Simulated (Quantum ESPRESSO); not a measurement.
# ZnSe (Stilleite): converging a phonon run, part 2 of 4

Wanted: convergence of the phonon frequencies of ZnSe (Stilleite).

Quantum ESPRESSO 7.5; DFT LDA, scalar-relativistic, plane waves, PseudoDojo norm-conserving pseudopotentials.

So far. Step 2 (A probe with smearing): A gap of 1.0 eV opens on this mesh, so the crystal is taken as an insulator; the start stands at -3.5 GPa. Step 4 (Self-consistent run for the response): The cell stands at -0.002 GPa, close enough for phonons. The relaxed cell has a = 5.567 Å (conventional setting).

### 5. Zone-centre response

At q = 0 one unit cell holds all displacements; symmetry groups them into irreducible representations that are solved one by one. The response to a field gives ε∞ and the Born charges, which polar modes need.

ph.in

```
phonons
&INPUTPH
  prefix = 'x'
  outdir = './tmp'
  fildyn = 'g.dyn'
  tr2_ph = 1.0d-18
  epsil  = .true.
/
0.000000000000 0.000000000000 0.000000000000
```

Started as:

```
OMP_NUM_THREADS=1 mpirun -n 8 ph.x -nk 8 -in ph.in > ph.out
```

What it wrote:

```text
[banners, grids, parts of the stress and lines that vanish by symmetry left out]
[banner, memory and clock lines left out]
Program PHONON v.7.5

     ./tmp/x.save/

     IMPORTANT: XC functional enforced from input :
     Exchange-correlation= PW
                           (   1   4   0   0   0   0   0)
     Any further DFT definition will be discarded
     Please, verify this is what you really want

     G-vector sticks info

     Reading collected, re-writing distributed wavefunctions in ./tmp/

     Number and degeneracy of irreps per q-point
       N         xq(1)         xq(2)         xq(3)   N irreps
       1   0.000000000   0.000000000   0.000000000       2
        3   3

     Calculation of q =    0.0000000   0.0000000   0.0000000

     phonons

     bravais-lattice index     =            2
     lattice parameter (alat)  =      10.5194  a.u.
     unit-cell volume          =     291.0136 (a.u.)^3
     number of atoms/cell      =            2
     number of atomic types    =            2
     kinetic-energy cut-off    =      95.0000  Ry
     charge density cut-off    =     380.0000  Ry
     convergence threshold     =      1.0E-18
     beta                      =       0.7000
     number of iterations used =            4
     Exchange-correlation= PW
                           (   1   4   0   0   0   0   0)

     celldm(1)=   10.51940  celldm(2)=    0.00000  celldm(3)=    0.00000
     celldm(4)=    0.00000  celldm(5)=    0.00000  celldm(6)=    0.00000

     crystal axes: (cart. coord. in units of alat)
               a(1) = ( -0.5000  0.0000  0.5000 )
               a(2) = (  0.0000  0.5000  0.5000 )
               a(3) = ( -0.5000  0.5000  0.0000 )

     reciprocal axes: (cart. coord. in units 2 pi/alat)
               b(1) = ( -1.0000 -1.0000  1.0000 )
               b(2) = (  1.0000  1.0000  1.0000 )
               b(3) = ( -1.0000  1.0000 -1.0000 )

     Atoms inside the unit cell:

     Cartesian axes

     site n.  atom      mass           positions (alat units)
        1  Zn     65.3800   tau(    1) = (    0.00000    0.00000    0.00000  )
        2  Se     78.9710   tau(    2) = (   -0.25000    0.25000    0.25000  )

     Computing dynamical matrix for
                    q = (   0.0000000   0.0000000   0.0000000 )

     25 Sym.Ops. (with q -> -q+G )

     G cutoff = 1065.1383  (  36325 G-vectors)     FFT grid: ( 48, 48, 48)
     number of k points=    29
                       cart. coord. in units 2pi/alat
        k(    1) = (   0.0000000   0.0000000   0.0000000), wk =   0.0039062
        k(    2) = (  -0.1250000   0.1250000  -0.1250000), wk =   0.0312500
        k(    3) = (  -0.2500000   0.2500000  -0.2500000), wk =   0.0312500
        [... further k-points left out ...]

     PseudoPot. # 1 for Zn read from file:
     ./pseudo/Zn.upf
     Pseudo is Norm-conserving + core correction, Zval = 20.0
     Using radial grid of 1296 points,  6 beta functions with:
                l(1) =   0
                l(2) =   0
                l(3) =   1
                l(4) =   1
                l(5) =   2
                l(6) =   2

     PseudoPot. # 2 for Se read from file:
     ./pseudo/Se.upf
     Pseudo is Norm-conserving + core correction, Zval = 16.0
     Using radial grid of 1198 points,  6 beta functions with:
                l(1) =   0
                l(2) =   0
                l(3) =   1
                l(4) =   1
                l(5) =   2
                l(6) =   2

     Mode symmetry, T_d (-43m)  point group:

     Electric field:
     Dielectric constant
     Born effective charges as d Force / d E

     Atomic displacements:
     There are    2 irreducible representations

     Representation     1      3 modes -  To be done

     Representation     2      3 modes -  To be done

     Alpha used in Ewald sum =   2.8000

     Electric Fields Calculation

      iter #   1   av.it.:   7.9
      thresh= 1.000E-02 alpha_mix =  0.700 |ddv_scf|^2 =  5.517E-08

      iter #   2   av.it.:  16.8
      thresh= 2.349E-05 alpha_mix =  0.700 |ddv_scf|^2 =  4.382E-09

      iter #   3   av.it.:  16.6
      thresh= 6.620E-06 alpha_mix =  0.700 |ddv_scf|^2 =  1.555E-10

      iter #   4   av.it.:  16.7
      thresh= 1.247E-06 alpha_mix =  0.700 |ddv_scf|^2 =  2.212E-12

      iter #   5   av.it.:  16.4
      thresh= 1.487E-07 alpha_mix =  0.700 |ddv_scf|^2 =  7.828E-14

      iter #   6   av.it.:  16.9
      thresh= 2.798E-08 alpha_mix =  0.700 |ddv_scf|^2 =  2.903E-16

      iter #   7   av.it.:  17.2
      thresh= 1.704E-09 alpha_mix =  0.700 |ddv_scf|^2 =  7.821E-18

      iter #   8   av.it.:  17.6
      thresh= 2.797E-10 alpha_mix =  0.700 |ddv_scf|^2 =  2.380E-20

     End of electric fields calculation

          Dielectric constant in cartesian axis

          (       8.348481698      -0.000000000      -0.000000000 )
          (      -0.000000000       8.348481698      -0.000000000 )
          (      -0.000000000      -0.000000000       8.348481698 )

          Effective charges (d Force / dE) in cartesian axis without acoustic sum rule applied (asr)

           atom    1  Zn    Mean Z*:        1.97900
      Ex  (        1.97900        0.00000        0.00000 )
      Ey  (        0.00000        1.97900        0.00000 )
      Ez  (        0.00000        0.00000        1.97900 )
           atom    2  Se    Mean Z*:       -2.03014
      Ex  (       -2.03014        0.00000        0.00000 )
      Ey  (        0.00000       -2.03014       -0.00000 )
      Ez  (        0.00000       -0.00000       -2.03014 )

          Effective charges Sum: Mean:       -0.05114
             -0.05114        0.00000        0.00000
              0.00000       -0.05114       -0.00000
              0.00000        0.00000       -0.05114

          Effective charges (d Force / dE) in cartesian axis with asr applied:
           atom    1  Zn    Mean Z*:        2.00457
      E*x (        2.00457        0.00000       -0.00000 )
      E*y (        0.00000        2.00457        0.00000 )
      E*z (        0.00000        0.00000        2.00457 )
           atom    2  Se    Mean Z*:       -2.00457
      E*x (       -2.00457       -0.00000        0.00000 )
      E*y (       -0.00000       -2.00457       -0.00000 )
      E*z (        0.00000       -0.00000       -2.00457 )

     Representation #   1 modes #   1   2   3

     Self-consistent Calculation

      iter #   1   av.it.:  10.2
      thresh= 1.000E-02 alpha_mix =  0.700 |ddv_scf|^2 =  4.040E-06

      iter #   2   av.it.:  16.8
      thresh= 2.010E-04 alpha_mix =  0.700 |ddv_scf|^2 =  9.569E-07

      iter #   3   av.it.:  16.4
      thresh= 9.782E-05 alpha_mix =  0.700 |ddv_scf|^2 =  5.877E-10

      iter #   4   av.it.:  16.6
      thresh= 2.424E-06 alpha_mix =  0.700 |ddv_scf|^2 =  8.658E-12

      iter #   5   av.it.:  16.8
      thresh= 2.942E-07 alpha_mix =  0.700 |ddv_scf|^2 =  2.570E-13

      iter #   6   av.it.:  16.9
      thresh= 5.069E-08 alpha_mix =  0.700 |ddv_scf|^2 =  2.955E-15

[...]
End of self-consistent calculation

     Convergence has been achieved

     Representation #   2 modes #   4   5   6

     Self-consistent Calculation

[...]
iter #   3   av.it.:  16.9
      thresh= 8.364E-05 alpha_mix =  0.700 |ddv_scf|^2 =  2.309E-09

      iter #   4   av.it.:  17.5
      thresh= 4.805E-06 alpha_mix =  0.700 |ddv_scf|^2 =  2.993E-10

      iter #   5   av.it.:  17.1
      thresh= 1.730E-06 alpha_mix =  0.700 |ddv_scf|^2 =  1.352E-12

      iter #   6   av.it.:  17.6
      thresh= 1.163E-07 alpha_mix =  0.700 |ddv_scf|^2 =  6.174E-15

      iter #   7   av.it.:  17.4
      thresh= 7.857E-09 alpha_mix =  0.700 |ddv_scf|^2 =  1.868E-16

      iter #   8   av.it.:  17.8
      thresh= 1.367E-09 alpha_mix =  0.700 |ddv_scf|^2 =  1.756E-18

      iter #   9   av.it.:  17.7
      thresh= 1.325E-10 alpha_mix =  0.700 |ddv_scf|^2 =  5.441E-20

     End of self-consistent calculation

     Convergence has been achieved

     Number of q in the star =    1
     List of q in the star:
          1   0.000000000   0.000000000   0.000000000

          Dielectric constant in cartesian axis

          (       8.348481698      -0.000000000      -0.000000000 )
          (      -0.000000000       8.348481698      -0.000000000 )
          (      -0.000000000      -0.000000000       8.348481698 )

          Effective charges (d Force / dE) in cartesian axis without acoustic sum rule applied (asr)

           atom    1  Zn    Mean Z*:        1.97900
      Ex  (        1.97900        0.00000        0.00000 )
      Ey  (        0.00000        1.97900        0.00000 )
      Ez  (        0.00000        0.00000        1.97900 )
           atom    2  Se    Mean Z*:       -2.03014
      Ex  (       -2.03014        0.00000        0.00000 )
      Ey  (        0.00000       -2.03014       -0.00000 )
      Ez  (        0.00000       -0.00000       -2.03014 )

          Effective charges Sum: Mean:       -0.05114
             -0.05114        0.00000        0.00000
              0.00000       -0.05114       -0.00000
              0.00000        0.00000       -0.05114

          Effective charges (d Force / dE) in cartesian axis with asr applied:
           atom    1  Zn    Mean Z*:        2.00457
      E*x (        2.00457        0.00000       -0.00000 )
      E*y (        0.00000        2.00457        0.00000 )
      E*z (        0.00000        0.00000        2.00457 )
           atom    2  Se    Mean Z*:       -2.00457
      E*x (       -2.00457       -0.00000        0.00000 )
      E*y (       -0.00000       -2.00457       -0.00000 )
      E*z (        0.00000       -0.00000       -2.00457 )

     Diagonalizing the dynamical matrix

     q = (    0.000000000   0.000000000   0.000000000 )

 **************************************************************************
     freq (    1) =      -0.047717 [THz] =      -1.591684 [cm-1]
     freq (    2) =      -0.047717 [THz] =      -1.591684 [cm-1]
     freq (    3) =      -0.047717 [THz] =      -1.591684 [cm-1]
     freq (    4) =       6.573818 [THz] =     219.278970 [cm-1]
     freq (    5) =       6.573818 [THz] =     219.278970 [cm-1]
     freq (    6) =       6.573818 [THz] =     219.278970 [cm-1]
 **************************************************************************

     Mode symmetry, T_d (-43m)  point group:

     freq (   1-   3) =         -1.6  [cm-1]   --> T_2  G_15 P_4   I+R
     freq (   4-   6) =        219.3  [cm-1]   --> T_2  G_15 P_4   I+R
```

Run time: 4.4 min. Hardware: 8 MPI ranks of Arm Neoverse V1, shared host.

Numbers from this step:

- miss of the charge sum rule: 0.05114 e
- largest acoustic frequency at the zone centre before the sum rule: -1.59 cm⁻¹
- highest optical zone-centre mode (no LO-TO term): 219.3 cm⁻¹
- lowest optical zone-centre mode: 219.3 cm⁻¹
- mean high-frequency dielectric constant: 8.348
- largest Born charge in size (third of the trace): 2.030 e

Born charge (rows field, columns displacement), before the sum rule (e), principal values of the symmetric part by kind of site:

```
atom  atoms with these values    low  middle   high   mean
 Zn1                        1   1.98    1.98   1.98   1.98
 Se2                        1  -2.03   -2.03  -2.03  -2.03
```

In full for Zn1:

```
1.98 0.00 0.00
0.00 1.98 0.00
0.00 0.00 1.98
```

High-frequency dielectric tensor:

```
8.35 0.00 0.00
0.00 8.35 0.00
0.00 0.00 8.35
```

The acoustic modes at Γ come out as far as 1.6 cm⁻¹ from zero, where they should vanish, a small numerical error; the Born charges miss their sum rule by 0.051 e, too much: mesh or cutoff is short for the field response.

### 6. Zone-centre analysis

A rigid shift of the crystal must cost nothing, but grids and finite bases break this; the acoustic sum rule is imposed before the matrix is diagonalised again. With Born charges the intensities follow, and the static dielectric tensor.

dynmat.in

```
&INPUT
  fildyn = 'g.dyn'
  asr    = 'simple'
  fileig = 'dynmat.eig'
  lperm  = .true.
/
```

Started as:

```
dynmat.x -in dynmat.in > dynmat.out
```

What it wrote:

```text
[banner, memory and clock lines left out]
Program DYNMAT v.7.5

     Reading Dynamical Matrix from file g.dyn
     ...Force constants read
     ...epsilon and Z* read
     A direction for q was not specified:TO-LO splitting will be absent

     Polarizability (A^3 units)
     multiply by 0.289898 for Clausius-Mossotti correction
        25.217638   -0.000000   -0.000000
        -0.000000   25.217638   -0.000000
        -0.000000   -0.000000   25.217638

     IR activities are in (D/A)^2/amu units

# mode   [cm-1]    [THz]      IR
    1     -0.00   -0.0000    0.0000
    2     -0.00   -0.0000    0.0000
    3      0.00    0.0000    0.0000
    4    219.28    6.5739    2.5919
    5    219.28    6.5739    2.5919
    6    219.28    6.5739    2.5919

Electronic dielectric permittivity tensor (relative, adimensional)
         8.348482   -0.000000   -0.000000
        -0.000000    8.348482   -0.000000
        -0.000000   -0.000000    8.348482

 ... with zone-center polar mode contributions
        11.014419    0.000000    0.000000
         0.000000   11.014419    0.000000
         0.000000    0.000000   11.014419
```

Run time: 0.46 s. Hardware: 1 thread.

Numbers from this step:

```
mean static dielectric constant : 11.01
```

Unit eigenvectors of the mass-weighted matrix after the sum rule; no LO-TO term. Modes at Γ, with each element's share of the kinetic energy:

```csv
mode,frequency (cm⁻¹),symmetry,Zn %,Se %
1,0.0,acoustic,45,55
2,0.0,acoustic,45,55
3,0.0,acoustic,45,55
4,219.3,T2,55,45
5,219.3,T2,55,45
6,219.3,T2,55,45
```

Displacements in mode 4 (219.3 cm⁻¹), the largest set to 1:
```
Zn1  0.00  0.00  1.00
Se2  0.00  0.00 -0.83
```

Degenerate modes summed, no LO-TO term. Lines of the infrared spectrum (strongest = 100):

```
position (cm⁻¹)  lines merged  label  IR intensity, relative
            219             3     T2                     100
```

Static dielectric tensor (ions relaxed, fixed cell):

```
11.01  0.00  0.00
 0.00 11.01  0.00
 0.00  0.00 11.01
```

The rule moves no optical mode by more than 0.1 cm⁻¹.

### 7. Modes along a direction of q (1 0 0)

A longitudinal polar mode sets up a macroscopic field that stiffens it; the term hangs on the direction from which q goes to zero.

dynmat.in

```
&INPUT
  fildyn = 'g.dyn'
  asr    = 'simple'
  fileig = 'dynmat.eig'
  q(1)   = 1.0
  q(2)   = 0.0
  q(3)   = 0.0
/
```

Started as:

```
dynmat.x -in dynmat.in > dynmat.out
```

What it wrote:

```text
[banner, memory and clock lines left out]
Program DYNMAT v.7.5

     Reading Dynamical Matrix from file g.dyn
     ...Force constants read
     ...epsilon and Z* read

     Polarizability (A^3 units)
     multiply by 0.289898 for Clausius-Mossotti correction
        25.217638   -0.000000   -0.000000
        -0.000000   25.217638   -0.000000
        -0.000000   -0.000000   25.217638

     IR activities are in (D/A)^2/amu units

# mode   [cm-1]    [THz]      IR
    1     -0.00   -0.0000    0.0000
    2      0.00    0.0000    0.0000
    3      0.00    0.0000    0.0000
    4    219.28    6.5739    2.5919
    5    219.28    6.5739    2.5919
    6    251.87    7.5509    2.5919
```

Run time: 0.45 s. Hardware: 1 thread.

Numbers from this step:

| Quantity | Value |
| --- | --- |
| highest mode moved by the LO-TO term | 251.9 cm⁻¹ |

Zone-centre frequencies as printed; negative means imaginary. Modes:

| mode | frequency (cm⁻¹) |
| --- | --- |
| 1 | 0 |
| 2 | 0 |
| 3 | 0 |
| 4 | 219.3 |
| 5 | 219.3 |
| 6 | 251.9 |

The field moves one mode, from 219 to 252 cm⁻¹; the others stay.

### 8. Ground state, k mesh 4×4×4

The response is a sum over the zone, so the k mesh is scanned at a fixed cell.

scf.in

```
&CONTROL
  calculation = 'scf'
  prefix      = 'x'
  outdir      = './tmp'
  pseudo_dir  = './pseudo'
  tprnfor     = .true.
  tstress     = .true.
/
&SYSTEM
  ibrav       = 2
  celldm(1)   = 10.51940267
  nat         = 2
  ntyp        = 2
  ecutwfc     = 95.0
  occupations = 'fixed'
  nbnd        = 20
/
&ELECTRONS
  conv_thr         = 1.0d-12
  mixing_beta      = 0.7
  electron_maxstep = 100
/
ATOMIC_SPECIES
 Zn     65.3800  Zn.upf
 Se     78.9710  Se.upf
ATOMIC_POSITIONS crystal
 Zn     0.000000000   0.000000000   0.000000000
 Se     0.250000000   0.250000000   0.250000000
K_POINTS automatic
 4 4 4 0 0 0
```

Started as:

```
OMP_NUM_THREADS=1 mpirun -n 8 pw.x -nk 8 -in scf.in > scf.out
```

What it wrote:

```text
[banners, grids, parts of the stress and lines that vanish by symmetry left out]
[banner, memory and clock lines left out]
Program PWSCF v.7.5

[...]
kinetic-energy cutoff     =      95.0000  Ry
     charge density cutoff     =     380.0000  Ry
     scf convergence threshold =      1.0E-12
[...]
Exchange-correlation= SLA  PW   NOGX NOGC
                           (   1   4   0   0   0   0   0)
[...]
24 Sym. Ops. (no inversion) found
[...]
number of k points=     8
[...]
End of self-consistent calculation
[...]
highest occupied, lowest unoccupied level (ev):     8.9497   10.1803
!    total energy              =    -660.29816494 Ry
[...]
convergence has been achieved in  10 iterations
[...]
atom    1 type  1   force =     0.00000000    0.00000000    0.00000000
     atom    2 type  2   force =    -0.00000000    0.00000000   -0.00000000
     Total force =     0.000000     Total SCF correction =     0.000000
[...]
total   stress  (Ry/bohr**3)                   (kbar)     P=        4.00
[...]
XML data file, charge density, pseudopotentials, collected wavefunctions
```

It took 3 s on 8 MPI ranks.

### 9. Zone-centre response, k mesh 4×4×4

It starts from a fresh copy of the ground state of step 8.

Edit ph.in of step 5 so:

```diff
@@ -4,3 +4,3 @@
   outdir = './tmp'
-  fildyn = 'g.dyn'
+  fildyn = 's.dyn'
   tr2_ph = 1.0d-18
```

Started as:

```
OMP_NUM_THREADS=1 mpirun -n 8 ph.x -nk 8 -in ph.in > ph.out
```

What it wrote:

```text
[banners, grids, parts of the stress and lines that vanish by symmetry left out]
[banner, memory and clock lines left out]
Program PHONON v.7.5

[...]
Exchange-correlation= PW
                           (   1   4   0   0   0   0   0)
[...]
kinetic-energy cut-off    =      95.0000  Ry
     charge density cut-off    =     380.0000  Ry
     convergence threshold     =      1.0E-18
[...]
Exchange-correlation= PW
                           (   1   4   0   0   0   0   0)
[...]
q = (   0.0000000   0.0000000   0.0000000 )
     25 Sym.Ops. (with q -> -q+G )
     G cutoff = 1065.1383  (  36325 G-vectors)     FFT grid: ( 48, 48, 48)
     number of k points=     8
[...]
Mode symmetry, T_d (-43m)  point group:
[...]
Dielectric constant
[...]
End of electric fields calculation
          Dielectric constant in cartesian axis
          (      17.097835666       0.000000000       0.000000000 )
[...]
Ey  (        0.00000        2.08671       -0.00000 )
      Ez  (        0.00000       -0.00000        2.08671 )
           atom    2  Se    Mean Z*:       -3.15665
      Ex  (       -3.15665        0.00000        0.00000 )
      Ey  (        0.00000       -3.15665       -0.00000 )
      Ez  (        0.00000       -0.00000       -3.15665 )
          Effective charges Sum: Mean:       -1.06994
[...]
Effective charges (d Force / dE) in cartesian axis with asr applied:
           atom    1  Zn    Mean Z*:        2.62168
[...]
atom    2  Se    Mean Z*:       -2.62168
[...]
q = (    0.000000000   0.000000000   0.000000000 )
[...]
freq (    1) =      -0.085656 [THz] =      -2.857170 [cm-1]
     freq (    2) =      -0.085656 [THz] =      -2.857170 [cm-1]
     freq (    3) =      -0.085656 [THz] =      -2.857170 [cm-1]
     freq (    4) =       6.572091 [THz] =     219.221347 [cm-1]
     freq (    5) =       6.572091 [THz] =     219.221347 [cm-1]
     freq (    6) =       6.572091 [THz] =     219.221347 [cm-1]
[...]
Mode symmetry, T_d (-43m)  point group:
     freq (   1-   3) =         -2.9  [cm-1]   --> T_2  G_15 P_4   I+R
     freq (   4-   6) =        219.2  [cm-1]   --> T_2  G_15 P_4   I+R
```

Run time: 71 s. Hardware: 8 MPI ranks.

### 10. Self-consistent run for the response, k mesh 6×6×6

Edit scf.in of step 8 so:

```diff
@@ -29,2 +29,2 @@
 K_POINTS automatic
- 4 4 4 0 0 0
+ 6 6 6 0 0 0
```

Started as:

```
OMP_NUM_THREADS=1 mpirun -n 8 pw.x -nk 8 -in scf.in > scf.out
```

What it wrote:

```text
[banners, grids, parts of the stress and lines that vanish by symmetry left out]
[banner, memory and clock lines left out]
Program PWSCF v.7.5

[...]
kinetic-energy cutoff     =      95.0000  Ry
     charge density cutoff     =     380.0000  Ry
     scf convergence threshold =      1.0E-12
[...]
Exchange-correlation= SLA  PW   NOGX NOGC
                           (   1   4   0   0   0   0   0)
[...]
24 Sym. Ops. (no inversion) found
[...]
number of k points=    16
[...]
End of self-consistent calculation
[...]
highest occupied, lowest unoccupied level (ev):     8.9203   10.1675
!    total energy              =    -660.30355017 Ry
[...]
convergence has been achieved in  11 iterations
[...]
atom    1 type  1   force =     0.00000000    0.00000000   -0.00000000
     atom    2 type  2   force =     0.00000000    0.00000000   -0.00000000
     Total force =     0.000000     Total SCF correction =     0.000000
[...]
total   stress  (Ry/bohr**3)                   (kbar)     P=        0.27
[...]
XML data file, charge density, pseudopotentials, collected wavefunctions
```

The job ended after 5.1 s (8 MPI ranks).

(Continued in part 3 of 4.)

[Host names and launcher messages were left out of these logs when they were recorded.]

[Logs are printed without paths, hosts, clocks, repeated set-up lines and the standing remarks that a program may print on its own settings, such as how far it seeks lower states.]

[Hosts, paths, dates, database ids (printed as entryN), source tags and the programs' standing remarks are cut or masked in the printed files.]
